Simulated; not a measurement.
## MgO (Periclase, Fm-3m): pressure against volume, fitted and tested on a withheld row

The database entry behind the starting cell differs from later determinations by our own check (about 0.1 % long), so it need not match the best structure at ambient conditions.

System: MgO (Periclase, Fm-3m), 1 O and 1 Mg in the cell. From the study “MgO (Periclase, Fm-3m): zone-centre modes under pressure”.

Method: DFT LDA, scalar-relativistic, plane waves, PAW; PAW set soft_1. Settings shared by all rows: cutoff 420 eV. The PAW files were made for PBE; the program adapts parts of them to the functional of the run, but their partial waves stay those of PBE, an approximation that was not tested in this session. Only the zone centre was solved, so an instability at another wavevector cannot show here.

Each row is one cell with its response, relaxed at fixed volume as far as symmetry leaves anything free; energies are extrapolated to zero smearing, and E0 is that at rest; shape and atoms are relaxed in each cell where symmetry leaves them free.

The table, with one value held back:

```tsv
volume (Å³/atom)	pressure (GPa)
8.1028	22.52
8.2829	17.03
8.4629	12.09
8.643	7.63
8.823	3.62
8.9131	1.76
9.0031	-0.01
9.1832	-3.28
9.3632	?
9.5433	-8.89
```

What pressure should the row at volume = 9.3632 Å³/atom hold? Fit a suitable law to the other rows.

**Law.** The bulk modulus is B = −dP/d ln V, and it changes with volume, so the pressure is fitted as a parabola in u = ln(V/8.9131). In symbols, P = c0 + c1 u + c2 u², with pressure in GPa.

**Fit.** Least squares on 9 rows gives c0 = 1.7355, c1 = -181.03 and c2 = 382.229.

```tsv
volume (Å³/atom)	u	computed	fit	computed − fit
8.1028	-0.095312	22.52	22.462	0.058
8.2829	-0.073329	17.03	17.066	-0.036
8.4629	-0.05183	12.09	12.145	-0.055
8.643	-0.030772	7.63	7.668	-0.038
8.823	-0.01016	3.62	3.614	0.006
8.9131	0	1.76	1.736	0.024
9.0031	0.010047	-0.01	-0.045	0.035
9.1832	0.029854	-3.28	-3.328	0.048
9.5433	0.068317	-8.89	-8.848	-0.042
```

At V = 8.9131, where u = 0, the slope gives B = −dP/d ln V = 181 GPa. The fit crosses zero pressure at u = 0.00979, V = 9.001 Å³/atom.

**Prediction.** At volume = 9.3632 Å³/atom, u = 0.049265, so the law predicts -6.255 GPa. The computed value is -6.23 GPa, 0.025 above the prediction (0.4 % of it). The row lies between fitted rows, so this is an interpolation. The miss is smaller than the rms residual of the fit, 0.041.

Wall times in the study that this comes from, which may hold more runs than are used here (LDA, MgO, 2 atoms, cutoff 420 eV), all on 4 threads of Arm Neoverse V1, shared host:

| run | k-mesh | runs | wall time |
| --- | --- | --- | --- |
| cell relaxation | 10×10×10 | 1 | 2.6 s |
| cell relaxation | 12×12×12 | 1 | 1.1 s |
| DFPT phonons and Raman tensors | 12×12×12 | 1 | 62 s |
| SCF | 12×12×12 | 9 | 0.48 to 0.96 s each |
| DFPT phonons | 12×12×12 | 9 | 4.2 to 5.9 s each |

[Logs are printed without paths, hosts, clocks, repeated set-up lines and the standing remarks that a program may print on its own settings, such as how far it seeks lower states.]

[Hosts, paths, dates, database ids (printed as entryN), source tags and the programs' standing remarks are cut or masked in the printed files.]
